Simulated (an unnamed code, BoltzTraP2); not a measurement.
## Strain and the band edges of HCl

Wanted: volume and shear deformation potentials of HCl, with elastic constants from the same runs. The cell was relaxed beforehand at this level; its volume lies 23.5 % under that of the starting entry.

Calculated with the unnamed code; DFT PBEsol, scalar-relativistic, plane waves, PAW.

## Step 1: The structure

The structure is orthorhombic, space group Imm2 (No. 44). The conventional cell has a = 3.929 Å, b = 3.941 Å, c = 5.256 Å, α = 90.00°, β = 90.00°, γ = 90.00°. H has 1 Cl at 1.30 Å nearest. Cl has 1 H at 1.30 Å nearest. Farther neighbours and most contacts between anions are not listed.

## Step 2: Tight relaxation

The runs that follow take small differences, which need a base closer to rest than an ordinary relaxation gives.

input.yaml reads:

```yaml
crystal:
  lattice:
    - [-1.9644075921, 1.9706175419, 2.6281561149]
    - [1.9644075921, -1.9706175419, 2.6281561149]
    - [1.9644075921, 1.9706175419, -2.6281561149]
  atoms:
    - { symbol: H, position: [0.7104031457, 0.7104031457, 0.0] }
    - { symbol: Cl, position: [0.9575968543, 0.9575968543, 0.0] }
kpoints:
  mp_grid: { grid: [8, 8, 8] }
hamiltonian:
  xc: pbesol
scf:
  occupations: { method: fixed }
output:
  forces: true
  stress: true
  eigenvalues: true
relax:
  adjacent_minimum: "off"
  f_tol: 0.001
  max_steps: 60
  cell: { stress_tol: 0.01 }
```

Command:

```
$ dft run input.yaml --threads 2 --pin off --max-ram 5120MiB --backend cpu --events-out ev --progress --plain --runs-dir out
```

Numbers of over 12 decimals in the logs are rounded to 6 here.

The log of the run:

```text
Engine: dft, aarch64-unknown-linux-gnu
Pseudopotentials: kind: paw
Pseudopotential: H, paw, valence charge 1, recommended cutoff 420 eV (normal), H.paw
Pseudopotential: Cl, paw, valence charge 7, recommended cutoff 420 eV (normal), Cl.paw
Functional definition: PBEsol
  exchange = pbesol_x
  correlation = pbesol_c
Crystal: 2 atoms, lattice volume = 40.695 Å³
[...]
--- Relaxed structure (6 steps of the walk, 6 accepted, 1 SCFs on fresh bases) ---
  F+E_penalty+E_count = -1077.36477092 eV   max|allowed force component| = 4.639e-4 eV/Å   (the final SCF, on the basis selected at the relaxed cell)
  cell:  # Å, volume = 40.6193 Å³
    - [-1.957571, 1.957553, 2.649976]
    - [1.957571, -1.957553, 2.649976]
    - [1.957571, 1.957553, -2.649976]
  atoms:
    - { symbol: H, position: [0.711415, 0.711415, 0.0] }
    - { symbol: Cl, position: [0.956585, 0.956585, 0.0] }
[key lines of the parts left out:]
SCF converged after 6 iterations
Free energy (F): -1077.364771 eV
Fermi energy:    -1.627224 eV
P = ⅓ Tr σ = -0.0028 GPa (-0.028 kbar)
```

Wall time 10 s (2 threads of Arm Neoverse V2, shared host); peak memory 0.33 GiB; 20 s of CPU time.

The steps of the relaxation:

| step | energy less that of the first step (eV) | largest force component (eV/Å) | pressure (GPa) | volume (Å³) |
| --- | --- | --- | --- | --- |
| 1 | 0.0000 | 0.0031 | -0.01 | 40.70 |
| 2 | 0.0000 | 0.0007 | 0.00 | 40.69 |
| 3 | -0.0001 | 0.0072 | 0.01 | 40.65 |
| 4 | -0.0001 | 0.0030 | 0.00 | 40.64 |
| 5 | -0.0001 | 0.0004 | 0.00 | 40.63 |
| 6 | -0.0001 | 0.0007 | 0.00 | 40.62 |
| 7* | -0.0001 | 0.0005 | 0.00 | 40.62 |

Relaxation steps marked * repeat the geometry before them on a plane-wave basis chosen anew for their cell, so energy and pressure can jump there.

The run keeps the 4 symmetry operations that it works with, so distortions that break them were not tested.

| cell as run | before | after | change |
| --- | --- | --- | --- |
| a (Å) | 3.827 | 3.832 | +0.1 % |
| b (Å) | 3.827 | 3.832 | +0.1 % |
| c (Å) | 3.827 | 3.832 | +0.1 % |
| α (°) | 118.24 | 118.56 | +0.3 % |
| β (°) | 118.02 | 118.57 | +0.5 % |
| γ (°) | 93.27 | 92.50 | -0.8 % |
| volume (Å³/atom) | 20.35 | 20.31 | -0.2 % |

The relaxed structure:

```cif
data_structure
_symmetry_space_group_name_H-M 'P 1'
_symmetry_Int_Tables_number 1
_cell_length_a 3.8323
_cell_length_b 3.8323
_cell_length_c 3.8323
_cell_angle_alpha 118.565
_cell_angle_beta 118.565
_cell_angle_gamma 92.504
_cell_volume 40.62
loop_
_atom_site_label
_atom_site_type_symbol
_atom_site_fract_x
_atom_site_fract_y
_atom_site_fract_z
_atom_site_occupancy
H1 H 0.71141 0.71141 0.00000 1
Cl2 Cl 0.95659 0.95659 0.00000 1
```

This step gave:

- free energy: -1077.3648 eV
- pressure: -0.002841 GPa
- energy per atom: -538.6824 eV
- volume per atom: 20.31 Å³
- VBM k: 0, 0, 0
- CBM k: 0, 0, 0
- gap on the ground-state mesh: 5.061 eV
- direct gap on the ground-state mesh: 5.061 eV

The cell shrank by 0.2 % in volume. From the first step to the last the energy fell by 0.000 eV, across changes of basis, and the largest move was 0.005 Å (H1 and 1 other atom alike).

## Step 3: Curvature at the band edges

The curvature is taken from levels at small steps around each extremum, in 13 directions and at two step lengths.

input.yaml reads:

```yaml
crystal:
  lattice:
    - [-1.9575706969, 1.9575530516, 2.6499761913]
    - [1.9575706969, -1.9575530516, 2.6499761913]
    - [1.9575706969, 1.9575530516, -2.6499761913]
  atoms:
    - { symbol: H, position: [0.7114147177, 0.7114147177, 0.0] }
    - { symbol: Cl, position: [0.9565852823, 0.9565852823, 0.0] }
kpoints:
  mp_grid: { grid: [8, 8, 8] }
hamiltonian:
  xc: pbesol
scf:
  occupations: { method: gaussian, width: 0.01 }
  n_extra_bands: 8
output:
  eigenvalues: true
  eigenstates:
    kpoints:
      - [0.0, 0.0, 0.0]
      - [-0.002492456, 0.002492456, 0.002492456]
      - [0.002492434, -0.002492434, 0.002492434]
      - [0.003374054, 0.003374054, -0.003374054]
      - [-1.6e-08, 1.6e-08, 0.00352485]
      - [-0.00352485, 0.00352485, 1.6e-08]
      - [0.000623384, 0.00414825, -0.000623384]
      - [-0.00414825, -0.000623384, 0.00414825]
      [... 204 more points cut here ...]
checkpoint:
  read: start.run
  write: ck
  compress: false
  write_wavefunctions: false
  write_every: 100000
```

The log of the run:

```text
Warning: 4 symmetry operations that the atoms keep within the bar at which the run's group was sought (crystal.symmetry.tolerance 1.0e-5, or twice it) were not taken beside the 4 unitary ones that the detection took (of a slab, those that keep its plane). If the more symmetric cell is meant, write the vectors of crystal.lattice to more decimals, or, with the positions in fractional coordinates, give it by lengths and [...]
[...]
Fermi energy:    0.903399 eV
[...]
--- Band table (eV; the first three rows and the last of 95) ---
  k-point 0: bands = [-15.7505, -5.2689, -1.6272, -1.6272, 3.4340, 8.6017, 10.0216, 10.0218, ... 4 higher]
  k-point 1: bands = [-15.6949, -5.3545, -1.9835, -1.7006, 3.9035, 8.6401, 9.3903, 10.4195, ... 4 higher]
  k-point 2: bands = [-15.5576, -5.5535, -2.6486, -1.8722, 4.5235, 8.3672, 9.0206, 11.3989, ... 4 higher]
  k-point 94: bands = [-15.2480, -6.6246, -2.3580, -2.3580, 3.9321, 7.9616, 10.8424, 14.0875, ... 4 higher]
[key lines of the parts left out:]
SCF converged after 2 iterations
Free energy (F): -1077.364772 eV
```

Wall time 4.2 s (2 threads); peak memory 0.31 GiB.

This step gave:

```
gap                             : 5.061 eV
least direct gap at the extrema : 5.061 eV
```

Principal masses from central differences at 0.008 and 0.03 1/Å; none where several bands meet, where no mass tensor could be fitted or where the gap at the point is too small for a parabola. Band extrema:

| band | point | k1 | k2 | k3 | valleys in the zone | degeneracy | E - E_VBM (eV) | direct gap there (eV) | m1 (m_e) | m2 (m_e) | m3 (m_e) | DOS mass of one valley (m_e) | conductivity mass (m_e) | non-parabolicity (1/eV) |
| --- | --- | --- | --- | --- | --- | --- | --- | --- | --- | --- | --- | --- | --- | --- |
| conduction | Γ | 0 | 0 | 0 | 1 | 1 | 5.061 | 5.061 | 0.437 | 0.547 | 0.547 | 0.508 | 0.505 | - |
| conduction | M | -0.5 | -0.5 | -0.5 | 1 | 1 | 5.559 | 6.29 | 0.615 | 0.856 | 0.856 | 0.767 | 0.757 | - |
| conduction | X | 0 | 0 | -0.5 | 2 | 1 | 5.887 | 6.362 | 0.537 | 0.979 | 1.42 | 0.907 | 0.836 | - |
| valence | Γ | 0 | 0 | 0 | 1 | 2 | 0 | 5.061 | - | - | - | - | - | - |

The refined gap is 5.061 eV, within a few meV of the value on the ground-state mesh.

## Step 4: Strained cell: uniform, +0.5 %

Uniform scaling of the cell gives the volume potentials and the stiffness against it.

The cell differs from the one that the last finished run ended in (a 3.832 → 3.851 Å, b 3.832 → 3.851 Å, c 3.832 → 3.851 Å).

input.yaml reads:

```yaml
crystal:
  lattice:
    - [-1.9673585504, 1.9673408169, 2.6632260722]
    - [1.9673585504, -1.9673408169, 2.6632260722]
    - [1.9673585504, 1.9673408169, -2.6632260722]
  atoms:
    - { symbol: H, position: [0.7114147177, 0.7114147177, 0.0] }
    - { symbol: Cl, position: [0.9565852823, 0.9565852823, 0.0] }
kpoints:
  mp_grid: { grid: [6, 6, 6] }
hamiltonian:
  xc: pbesol
scf:
  occupations: { method: gaussian, width: 0.01 }
  n_extra_bands: 7
output:
  forces: true
  stress: true
  eigenvalues: true
  eigenstates: { kpoints: [[0.0, 0.0, 0.0], [0.5, 0.5, 0.5], [0.0, 0.0, 0.0]] }
  write_potential: true
  volumetric_format: npy
relax:
  adjacent_minimum: "off"
  f_tol: 0.002
  max_steps: 30
```

The log of the run:

```text
[...]
k-point 2: bands = [-15.5412, -5.7827, -3.0878, -2.0840, 4.4381, 7.7521, 9.5803, 11.1029, ... 3 higher]
  k-point 45: bands = [-15.3414, -6.6889, -2.4427, -2.4427, 3.8798, 7.8820, 10.6527, 13.8480, ... 3 higher]
--- Relaxed structure (4 steps of the walk, 4 accepted, 0 SCFs on fresh bases) ---
  F+E_penalty+E_count = -1077.36466663 eV   max|allowed force component| = 9.927e-4 eV/Å
  atoms:
    - { symbol: H, position: [0.712048, 0.712048, 0.0] }
    - { symbol: Cl, position: [0.955952, 0.955952, 0.0] }
[key lines of the parts left out:]
SCF converged after 3 iterations
Free energy (F): -1077.364667 eV
Fermi energy:    0.801419 eV
P = ⅓ Tr σ = -0.0471 GPa (-0.471 kbar)
```

It took 3.4 s on 2 threads; peak memory 0.3 GiB.

Relaxation path:

| step | energy less that of the first step (eV) | largest force component (eV/Å) |
| --- | --- | --- |
| 1 | 0.0000 | 0.1848 |
| 2 | -0.0005 | 0.0829 |
| 3 | -0.0006 | 0.0010 |
| 4 | -0.0006 | 0.0010 |

Forces are held to the 4 operations that the run works with; a distortion that breaks them can't arise in this run.

From the run's Fermi level; bands 1 to 4 are filled. Levels at the listed points:

| k1 | k2 | k3 | band 2 (eV) | band 3 (eV) | band 4 (eV) | band 5 (eV) | band 6 (eV) | band 7 (eV) |
| --- | --- | --- | --- | --- | --- | --- | --- | --- |
| 0 | 0 | 0 | -6.179 | -2.535 | -2.535 | 2.535 | 7.663 | 9.113 |
| 0.5 | 0.5 | 0.5 | -7.49 | -3.244 | -3.244 | 3.078 | 7.081 | 9.851 |
| 0 | 0 | 0 | -6.179 | -2.535 | -2.535 | 2.535 | 7.663 | 9.113 |

The pressure is -0.05 GPa.

## Step 5: Strained cell: uniform, -0.5 %

The same strain reversed: the difference of the two runs gives the linear term.

The cell differs from the one that the last finished run ended in (a 3.851 → 3.813 Å, b 3.851 → 3.813 Å, c 3.851 → 3.813 Å).

input.yaml, as its differences from that of step 4:

```diff
@@ -2,5 +2,5 @@
   lattice:
-    - [-1.9673585504, 1.9673408169, 2.6632260722]
-    - [1.9673585504, -1.9673408169, 2.6632260722]
-    - [1.9673585504, 1.9673408169, -2.6632260722]
+    - [-1.9477828434, 1.9477652864, 2.6367263103]
+    - [1.9477828434, -1.9477652864, 2.6367263103]
+    - [1.9477828434, 1.9477652864, -2.6367263103]
   atoms:
```

The log of the run:

```text
[...]
Crystal: 2 atoms, lattice volume = 40.013 Å³
Basis set: ecut = 420 eV, 789 PW (Γ), exchange–correlation on 54×54×54 points (8 copies of the dense FFT grid, shifted against one another)
Bands: 11, of which v1, the nominal top of the filled ones, is band 4 counted from 1 (3 counted from 0)
Symmetry: 4 space group operations
[...]
k-point 2: bands = [-15.3723, -5.5915, -2.9565, -1.8924, 4.6094, 7.9200, 9.9119, 11.3884, ... 3 higher]
  k-point 45: bands = [-15.1529, -6.5594, -2.2717, -2.2716, 3.9860, 8.0427, 11.0366, 14.3324, ... 3 higher]
--- Relaxed structure (4 steps of the walk, 4 accepted, 0 SCFs on fresh bases) ---
  F+E_penalty+E_count = -1077.36465982 eV   max|allowed force component| = 9.069e-4 eV/Å
  atoms:
    - { symbol: H, position: [0.710784, 0.710784, 0.0] }
    - { symbol: Cl, position: [0.957216, 0.957216, 0.0] }
[key lines of the parts left out:]
SCF converged after 3 iterations
Free energy (F): -1077.364660 eV
Fermi energy:    1.008301 eV
P = ⅓ Tr σ = 0.0533 GPa (0.533 kbar)
```

The job ended after 3.4 s (2 threads; peak memory 0.29 GiB; 6.5 s of CPU time).

The steps of the relaxation:

| step | energy less that of the first step (eV) | largest force component (eV/Å) |
| --- | --- | --- |
| 1 | 0.0000 | 0.1901 |
| 2 | -0.0005 | 0.0850 |
| 3 | -0.0006 | 0.0009 |
| 4 | -0.0006 | 0.0009 |

The run keeps the 4 symmetry operations that it works with, so distortions that break them were not tested.

From the run's Fermi level; bands 1 to 4 are filled. Levels at the listed points:

| k1 | k2 | k3 | band 2 (eV) | band 3 (eV) | band 4 (eV) | band 5 (eV) | band 6 (eV) | band 7 (eV) |
| --- | --- | --- | --- | --- | --- | --- | --- | --- |
| 0 | 0 | 0 | -6.166 | -2.527 | -2.527 | 2.527 | 7.734 | 9.123 |
| 0.5 | 0.5 | 0.5 | -7.568 | -3.28 | -3.28 | 2.978 | 7.034 | 10.03 |
| 0 | 0 | 0 | -6.166 | -2.527 | -2.527 | 2.527 | 7.734 | 9.123 |

The pressure is 0.05 GPa.

The energy fell by 0.001 eV; the atoms end within 0.005 Å of the sites as typed.

## Step 6: Strained cell: along x, +0.5 %

A stretch along x gives the potentials and stresses for that axis.

input.yaml, as its differences from that of step 5:

```diff
@@ -2,5 +2,5 @@
   lattice:
-    - [-1.9477828434, 1.9477652864, 2.6367263103]
-    - [1.9477828434, -1.9477652864, 2.6367263103]
-    - [1.9477828434, 1.9477652864, -2.6367263103]
+    - [-1.9673585504, 1.9575530516, 2.6499761913]
+    - [1.9673585504, -1.9575530516, 2.6499761913]
+    - [1.9673585504, 1.9575530516, -2.6499761913]
   atoms:
```

The log of the run:

```text
[...]
Crystal: 2 atoms, lattice volume = 40.822 Å³
Basis set: ecut = 420 eV, 821 PW (Γ), exchange–correlation on 54×54×54 points (8 copies of the dense FFT grid, shifted against one another)
Bands: 11, of which v1, the nominal top of the filled ones, is band 4 counted from 1 (3 counted from 0)
Symmetry: 4 space group operations
[...]
k-point 2: bands = [-15.4858, -5.7194, -3.0451, -2.0175, 4.4905, 7.8130, 9.6813, 11.2049, ... 3 higher]
  k-point 45: bands = [-15.2781, -6.6430, -2.4020, -2.3788, 3.9072, 7.9277, 10.8000, 14.0270, ... 3 higher]
--- Relaxed structure (2 steps of the walk, 2 accepted, 0 SCFs on fresh bases) ---
  F+E_penalty+E_count = -1077.36474627 eV   max|allowed force component| = 1.347e-3 eV/Å
  atoms:
    - { symbol: H, position: [0.711421, 0.711421, 0.0] }
    - { symbol: Cl, position: [0.956579, 0.956579, 0.0] }
[key lines of the parts left out:]
SCF converged after 2 iterations
Free energy (F): -1077.364746 eV
Fermi energy:    0.872247 eV
P = ⅓ Tr σ = -0.0190 GPa (-0.190 kbar)
```

The job ended after 2 s (2 threads; peak memory 0.29 GiB).

No atom moved by 0.005 Å in the relaxation.

From the run's Fermi level; bands 1 to 4 are filled. Levels at the listed points:

| k1 | k2 | k3 | band 2 (eV) | band 3 (eV) | band 4 (eV) | band 5 (eV) | band 6 (eV) | band 7 (eV) |
| --- | --- | --- | --- | --- | --- | --- | --- | --- |
| 0 | 0 | 0 | -6.178 | -2.541 | -2.529 | 2.529 | 7.689 | 9.083 |
| 0.5 | 0.5 | 0.5 | -7.515 | -3.274 | -3.251 | 3.035 | 7.056 | 9.928 |
| 0 | 0 | 0 | -6.178 | -2.541 | -2.529 | 2.529 | 7.689 | 9.083 |

## Step 7: Strained cell: along x, -0.5 %

The opposite sign, so that central differences cancel the even orders.

input.yaml, as its differences from that of step 6:

```diff
@@ -2,5 +2,5 @@
   lattice:
-    - [-1.9673585504, 1.9575530516, 2.6499761913]
-    - [1.9673585504, -1.9575530516, 2.6499761913]
-    - [1.9673585504, 1.9575530516, -2.6499761913]
+    - [-1.9477828434, 1.9575530516, 2.6499761913]
+    - [1.9477828434, -1.9575530516, 2.6499761913]
+    - [1.9477828434, 1.9575530516, -2.6499761913]
   atoms:
```

The log of the run:

```text
[...]
Crystal: 2 atoms, lattice volume = 40.416 Å³
Basis set: ecut = 420 eV, 797 PW (Γ), exchange–correlation on 54×54×54 points (8 copies of the dense FFT grid, shifted against one another)
Bands: 11, of which v1, the nominal top of the filled ones, is band 4 counted from 1 (3 counted from 0)
Symmetry: 4 space group operations
[...]
k-point 2: bands = [-15.4288, -5.6563, -3.0001, -1.9607, 4.5552, 7.8579, 9.8077, 11.2833, ... 3 higher]
  k-point 45: bands = [-15.2177, -6.6060, -2.3370, -2.3132, 3.9574, 7.9962, 10.8855, 14.1488, ... 3 higher]
--- Relaxed structure (3 steps of the walk, 3 accepted, 0 SCFs on fresh bases) ---
  F+E_penalty+E_count = -1077.36473752 eV   max|allowed force component| = 9.034e-4 eV/Å
  atoms:
    - { symbol: H, position: [0.711411, 0.711411, 0.0] }
    - { symbol: Cl, position: [0.956589, 0.956589, 0.0] }
[key lines of the parts left out:]
SCF converged after 2 iterations
Free energy (F): -1077.364738 eV
Fermi energy:    0.941167 eV
P = ⅓ Tr σ = 0.0164 GPa (0.164 kbar)
```

The job ended after 2.6 s (2 threads; peak memory 0.29 GiB).

No atom moved by 0.005 Å in the relaxation.

From the run's Fermi level; bands 1 to 4 are filled. Levels at the listed points:

| k1 | k2 | k3 | band 2 (eV) | band 3 (eV) | band 4 (eV) | band 5 (eV) | band 6 (eV) | band 7 (eV) |
| --- | --- | --- | --- | --- | --- | --- | --- | --- |
| 0 | 0 | 0 | -6.173 | -2.538 | -2.526 | 2.526 | 7.702 | 9.089 |
| 0.5 | 0.5 | 0.5 | -7.547 | -3.278 | -3.254 | 3.016 | 7.055 | 9.944 |
| 0 | 0 | 0 | -6.173 | -2.538 | -2.526 | 2.526 | 7.702 | 9.089 |

(Continued in part 2 of 2.)

[Launcher and loader lines and one remark on files are left out of these logs.]

[Logs are printed without paths, hosts, clocks, repeated set-up lines and the standing remarks that a program may print on its own settings, such as how far it seeks lower states.]

[Hosts, paths, dates, database ids (printed as entryN), source tags and the programs' standing remarks are cut or masked in the printed files.]
